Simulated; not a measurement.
**Where Si_Sn puts its levels in the gap of SnO2 (P4_2/mnm)**

Charge states of Si_Sn in SnO2 (P4_2/mnm), set against the band edges. Model: a cell of 72 host atoms with 1 Sn taken out and 1 Si put in.

Main program and level: unnamed code; place-levels on r2SCAN runs: charge-transition levels and formation energies with image-charge correction and potential alignment at the atomic sites; PAW set soft_1.

Experimental background.

For SnO2, rutile (undoped SnO2, value from earlier experiment), “Tunable Transparent Conductors Based on SnO2: Theoretical and Experimental Studies of Codoping” (2024, pmc:11656248) quotes earlier work: band gap (band gap of undoped SnO2, quoted experimental value) about 3.6 eV [Literature value quoted in passing in the theory part as a benchmark; sample form …].

Most raw output is cut from this account.

## (1) Starting point

The cell holds 72 atoms: 23 Sn, 48 O and 1 Si. Its edges and angles: a = 9.516 Å, b = 9.516 Å, c = 9.602 Å, α = 90.0°, β = 90.0°, γ = 90.0°. It derives from SnO2 (space group P4_2/mnm). Nearest the centre at fractional (0.500, 0.500, 0.667): Si68 at 0.00 Å, O71 at 2.06 Å, O18 at 2.06 Å, O28 at 2.07 Å, O45 at 2.07 Å, O34 at 2.07 Å, O51 at 2.07 Å, Sn62 at 3.20 Å.

As a file:

The host's dielectric constants go in as inputs: (4.60, 4.60, 4.91) for the electrons alone, (13.48, 13.48, 10.42) with the ions, from a response run on this crystal (DFPT, PBEsol) at that run's own cell.

The cell's shortest repeat is 9.5 Å.

## (2) Charge states

A transition level is the Fermi level at which two charge states cost the same, so each charge needs its own total energy, at its own relaxed structure.

Random displacements of about 0.05 Å break the site symmetry at the start, so that the relaxation can reach a distorted minimum if there is one. Forces are taken at one point at (¼, ¼, ¼). The cell holds 1 electron more than the neutral one, with a uniform background that keeps it neutral on the whole. The electron count is odd, so at least one spin is unpaired; this run locks the moment at 1 μB.

The sampling was tested on the host first: at the k-points planned (1x1x1 shifted 0.25 0.25 0.25) its energy lies 0.000 eV an atom from the dense-mesh value, under the bound of 0.02 eV set for this test; that bounds the host's error, not the defect's.

One state's input; the others differ in charge, spin, start and seed, and in occupations where the table says so.

Contents of qm1_M1.relax/input.yaml:

```yaml
crystal:
  lattice:
    - [4.75775154, 0.0, 0.0]
    - [0.0, 4.75775154, 0.0]
    - [0.0, 0.0, 3.20068146]
  atoms:
    - { symbol: Sn, position: [0.5, 0.5, 0.5] }
    - { symbol: Sn, position: [0.0, 0.0, 0.0] }
    - { symbol: O, position: [0.19405723, 0.80594277, 0.5] }
    - { symbol: O, position: [0.80594277, 0.19405723, 0.5] }
    - { symbol: O, position: [0.30594277, 0.30594277, 0.0] }
    - { symbol: O, position: [0.69405723, 0.69405723, 0.0] }
  supercell: [2, 2, 3]
  defects: [{ substitution: { at: 67, symbol: Si } }]
total_charge: -1
basis:
  ecutwfc: 500
  xc_grid: 2
hamiltonian:
  xc: r2scan
  pseudopotentials: { kind: paw, paw: { folder: soft_1 } }
kpoints:
  mp_grid: { grid: [1, 1, 1], shift: [0.25, 0.25, 0.25] }
magnetization:
  spin_polarized: true
  initial_magnetization: 1
  spin_locking: { lock_magnetization: hard }
scf:
  occupations: { method: fixed }
  max_iter: 100
output:
  forces: true
  charged_corrections: { epsilon: [4.6, 4.6, 4.91], static_epsilon: [13.48, 13.48, 10.42] }
relax:
  f_tol: 0.02
  max_steps: 80
  random_displacement: { amplitude: 0.05, seed: 875 }
checkpoint:
  write: "../qm1_M1.relax.run"
  compress: false
  write_wavefunctions: true
  write_every: 100000
```

Run with:

```
$ dft run input.yaml --threads 4 --pin off --max-ram 15073MiB --backend cpu --events-out ev --progress --plain --runs-dir out
```

The relaxed structure is kept and the sampling changed to a 2×2×2 shifted mesh.

The run of this state that the levels use, under r2SCAN:

Contents of qm1_M1.point/input.yaml:

```yaml
crystal:
  checkpoint: "../qm1_M1.relax.run"
  host: checkpoint
total_charge: -1
basis:
  ecutwfc: 500
  xc_grid: 2
hamiltonian:
  xc: r2scan
  pseudopotentials: { kind: paw, paw: { folder: soft_1 } }
kpoints:
  mp_grid: { grid: [2, 2, 2], shift: [0.5, 0.5, 0.5] }
magnetization:
  spin_polarized: true
  initial_magnetization: 1
  spin_locking: { lock_magnetization: hard }
scf:
  occupations: { method: fermi_dirac, width: 0.01 }
  max_iter: 100
output:
  forces: true
  eigenvalues: true
  charged_corrections:
    epsilon: [4.6, 4.6, 4.91]
    static_epsilon: [13.48, 13.48, 10.42]
    defect_position: [0.5, 0.5, 0.666667]
  eigenstates: { localisation: true }
  populations: true
  efg: {}
  band_densities: [{ bands: [v1, v1] }, { bands: [c1, c1] }]
  write_density: true
  write_potential: true
  volumetric_format: npy
checkpoint:
  read: "../qm1_M1.relax.run"
  write: "../qm1_M1.point.run"
  compress: false
  write_wavefunctions: false
  write_every: 100000
```

Relaxations under r2SCAN at one point at (¼, ¼, ¼); times on 4 threads of Arm Neoverse V2, shared host:

| charge | moment (μB) | occupations | outcome | steps | largest displacement against the far atoms (Å) | time |
| --- | --- | --- | --- | --- | --- | --- |
| −1 | 1 | fixed | converged | 6 | 0.22 | 5.4 min |
| 0 | 0 | fixed | converged | 6 | 0.22 | 2.6 min |
| +1 | 1 | fixed | converged | 6 | 0.24 | 6.1 min |

Single points under r2SCAN at a 2×2×2 shifted mesh; times on 4 threads of Arm Neoverse V2, shared host:

| charge | moment (μB) | occupations | outcome | time |
| --- | --- | --- | --- | --- |
| −1 | 1 | fermi-dirac | converged | 6.1 min |
| 0 | 0 | fermi-dirac | converged | 56 s |
| +1 | 1 | fermi-dirac | converged | 5.7 min |

Distances (Å) from Si68 to the nearest atoms after relaxation with r2SCAN:

| charge | moment (μB) | 1. | 2. | 3. | 4. | 5. | 6. |
| --- | --- | --- | --- | --- | --- | --- | --- |
| −1 | 1 | O 1.85 | O 1.85 | O 1.85 | O 1.85 | O 1.88 | O 1.88 |
| 0 | 0 | O 1.85 | O 1.85 | O 1.85 | O 1.85 | O 1.88 | O 1.88 |
| +1 | 1 | O 1.84 | O 1.84 | O 1.84 | O 1.84 | O 1.85 | O 1.85 |

## (3) Levels against the band edges, r2SCAN

A charged cell interacts with its images and the background, and its potential has another zero than the host's. place-levels removes the first by a point-charge model, screened by the static dielectric constant since the ions have relaxed around the charge, and the second by comparing potentials at atoms far from the defect.

The host is a run of the defect-free crystal in the same cutoffs, grids and k-points, so that basis and sampling errors cancel in part in the differences. The host is run in a cell of 6 atoms on a matching mesh. Its band edges are searched through the zone by a band path, so the gap is smaller than, or equal to, that on the mesh. Chemical potentials are energies per atom of Sn (alpha-Sn (diamond)) and Si (diamond), run with the same functional and cutoff.

Contents of levels.point.yaml:

```yaml
host:
  run: host.point.run
states: [qm1_M1.point.run, q0.point.run, qp1_M1.point.run]
geometry_from:
  qm1_M1.point.run: qm1_M1.relax.run
  q0.point.run: q0.relax.run
  qp1_M1.point.run: qp1_M1.relax.run
  host.point.run: host.relax.run
chemical_potentials:
  Sn:
    energy: -6038.703821
    dataset: <sha256 of the dataset>
  Si:
    energy: -639.06578
    dataset: <sha256 of the dataset>
epsilon: [4.6, 4.6, 4.91]
static_epsilon: [13.48, 13.48, 10.42]
vertical:
  - { from: qm1_M1.point.run, to: qm1_M1.point_neutral.run }
  - { from: qp1_M1.point.run, to: qp1_M1.point_neutral.run }
```

Run with:

```
$ dft place-levels levels.point.yaml -- --threads 4 --pin off --max-ram 15073MiB
```

Elapsed: 0.31 s, on 4 threads of Arm Neoverse V2, shared host.

Levels between the charges placed, in eV above the valence top:

|  | gap (eV) | (+1/0) | (0/−1) |
| --- | --- | --- | --- |
| r2SCAN | 1.80 | -0.01 | 1.81 |

Corrections by state:

| charge | moment (μB) | image terms and alignment (eV) | band filling (eV) | ε used | over the lowest of its charge, as the program ranks them, band filling apart (eV) |
| --- | --- | --- | --- | --- | --- |
| +1 | 1.0 | -0.111 | -0.072 | principal values (10.42, 13.48, 13.48) | 0.000 |
| 0 | 0.0 | 0.000 | - | - | 0.000 |
| −1 | 1.0 | 0.316 | -1.057 | principal values (10.42, 13.48, 13.48) | 0.000 |

The charged structures listed were also run neutral, and place-levels reads from each pair, by the potential or the spins, how wide the charge is by which they differ; that can be the carrier of either run.

| charge | rms radius (Å) | spread where it is widest against the cell (Å) | wide from (Å) | reading |
| --- | --- | --- | --- | --- |
| +1 | 2.7 | 1.63 | 1.65 | narrow |
| −1 | 7.4 | 4.45 | 1.65 | wide |

The neutral runs of these pairs need not share the spin of the lowest neutral state, and very wide values only mean spread over the cell.

From the program's caveats on the states, each cut to its opening words:

- charge +1 (1 μB): a band-filling correction moves a carrier to the host's band edge, which changes its energy by -0.072 eV
- charge +1 (1 μB): its displacements don't fall off away from the defect: farther atoms stand 0.01 Å off the host's places
- charge +1 (1 μB), −1 (1 μB): flagged: stability check not made
- charge 0, −1 (1 μB): its displacements don't fall off away from the defect: farther atoms stand 0.015 Å off the host's places
- charge −1 (1 μB): it parts from the run at its places by a charge that spreads by about 4.5 Å along one vector (1.6 Å or more is wide), by its potential at epsilon [4.6, 4.6, [...]
- charge −1 (1 μB): a band-filling correction moves a carrier to the host's band edge, which changes its energy by -1.057 eV
- charge −1 (1 μB): its alignment with the host at atomic sites is doubtful: the mean over the far sites moves by -0.0762 eV from their farther parts to their nearer, more than [...]

The host's formation energy from the elements is -1.867 eV per atom; it sets how far the chemical potentials can move.

Formation energies (eV), O-rich (Δμ(O) = 0.00 eV, Δμ(Sn) = -5.60 eV, Δμ(Si) = 0.00 eV):

| charge | Fermi level at the valence top | at the conduction bottom |
| --- | --- | --- |
| +1 | -7.14 | -5.35 |
| 0 | -7.15 | -7.15 |
| −1 | -5.34 | -7.14 |

Formation energies (eV), Sn-rich (Δμ(Sn) = 0.00 eV, Δμ(O) = -2.80 eV, Δμ(Si) = 0.00 eV):

| charge | Fermi level at the valence top | at the conduction bottom |
| --- | --- | --- |
| +1 | -1.54 | 0.26 |
| 0 | -1.55 | -1.55 |
| −1 | 0.26 | -1.54 |

## (4) Effect of the sampling

The relaxations' own energies give the levels at their sampling, for comparison.

Contents of levels.relax_mesh.yaml:

```yaml
host:
  run: host.relax.run
states: [qm1_M1.relax.run, q0.relax.run, qp1_M1.relax.run]
chemical_potentials:
  Sn:
    energy: -6038.703821
    dataset: <sha256 of the dataset>
  Si:
    energy: -639.06578
    dataset: <sha256 of the dataset>
```

Run with:

```
$ dft place-levels levels.relax_mesh.yaml -- --threads 4 --pin off --max-ram 15073MiB
```

Run time: 0.1 s. Hardware: 4 threads.

Levels between neighbouring charges, in eV above the valence top:

|  | gap (eV) | (+1/0) | (0/−1) |
| --- | --- | --- | --- |
| one point at (¼, ¼, ¼) | 1.80 | -0.01 | 1.81 |
| a 2×2×2 shifted mesh | 1.80 | -0.01 | 1.81 |

Going from one point at (¼, ¼, ¼) to a 2×2×2 shifted mesh moves formation energies against the elements by up to 0.00 eV; band-filling terms, which differ between samplings, are in these energies.

## (5) Summary of results

| Quantity | Value |
| --- | --- |
| gap of the host | 1.80 eV (r2SCAN) |
| level (plus 1/0) | 0.01 eV below the valence top (-0.09 eV above the valence top without the band-filling term) |
| level (0/minus 1) | 1.81 eV above the valence top, past the conduction bottom (2.87 eV above the valence top without the band-filling term) |
| lowest of the charges placed, just above the valence top (0.02 eV) | 0 |
| lowest of the charges placed, just below the conduction bottom (0.02 eV) | 0 |
| lowest formation energy at mid-gap of the charges run, O-rich | -7.15 eV |
| lowest formation energy at mid-gap of the charges run, Sn-rich | -1.55 eV |

**Reading.** Of the charges placed (−1, 0 and +1), 0 is the lowest from 0.02 eV above the valence top to 0.02 eV below the conduction bottom, a gap of 1.80 eV. States placed: +1 at 1 μB; 0 at 0 μB; −1 at 1 μB. Other spin states or structures, where not listed, weren't placed. The program finds carriers beyond a band edge of the host and adds a band-filling term at charge −1 (-1.06 eV) and +1 (-0.07 eV); steps to such a charge show no bound level, and a defect level inside a band would be read the same way. Si is taken at its element; compounds, which aren't counted here, bound the chemical potentials and would shift these formation energies. The lowest formation energy (O-rich and Sn-rich) is negative across the gap, so the defect would form by itself: these chemical potentials lie beyond what competing compounds allow, or the host is unstable against it. Going from one point at (¼, ¼, ¼) to a 2×2×2 shifted mesh moves formation energies against the elements by up to 0.00 eV; band-filling terms, which differ between samplings, are in these energies. The program doubts the alignment of potentials for at least one state, a sign that the cell is small. Limits: r2SCAN makes the gap too small and tends to spread out bound carriers; where a gas molecule sets a chemical potential or the host's formation energy, its binding is uncorrected; spin–orbit coupling, which can matter with heavy atoms, is left out.

Comparison with the measured values:

```
                             quantity  measured           r2SCAN
band gap (least gap of the host) (eV)       3.6  1.80 (-1.80 eV)
```

Measured values from pmc:11656248 (2024).

How well it matches: The band gap is off by -1.80 eV. Local and semilocal functionals usually give gaps below the measured ones. Spin-orbit coupling, left out here, can change the gap with such heavy elements. Zero-point and thermal motion shift the measured gap.

[Logs are printed without paths, hosts, clocks, repeated set-up lines and the standing remarks that a program may print on its own settings, such as how far it seeks lower states.]

[Hosts, paths, dates, database ids (printed as entryN), source tags and the programs' standing remarks are cut or masked in the printed files.]

[Where a table of states has a column of steps, it counts the stored structures, which are thinned; the runs took as many ionic steps or more.]

[A defect's name tells the site on which it was built; relaxed atoms can leave that site.]

[For some hosts the program warned that the k-mesh of the response run may be too coarse for force constants and the static dielectric constant; such warnings are not shown here.]
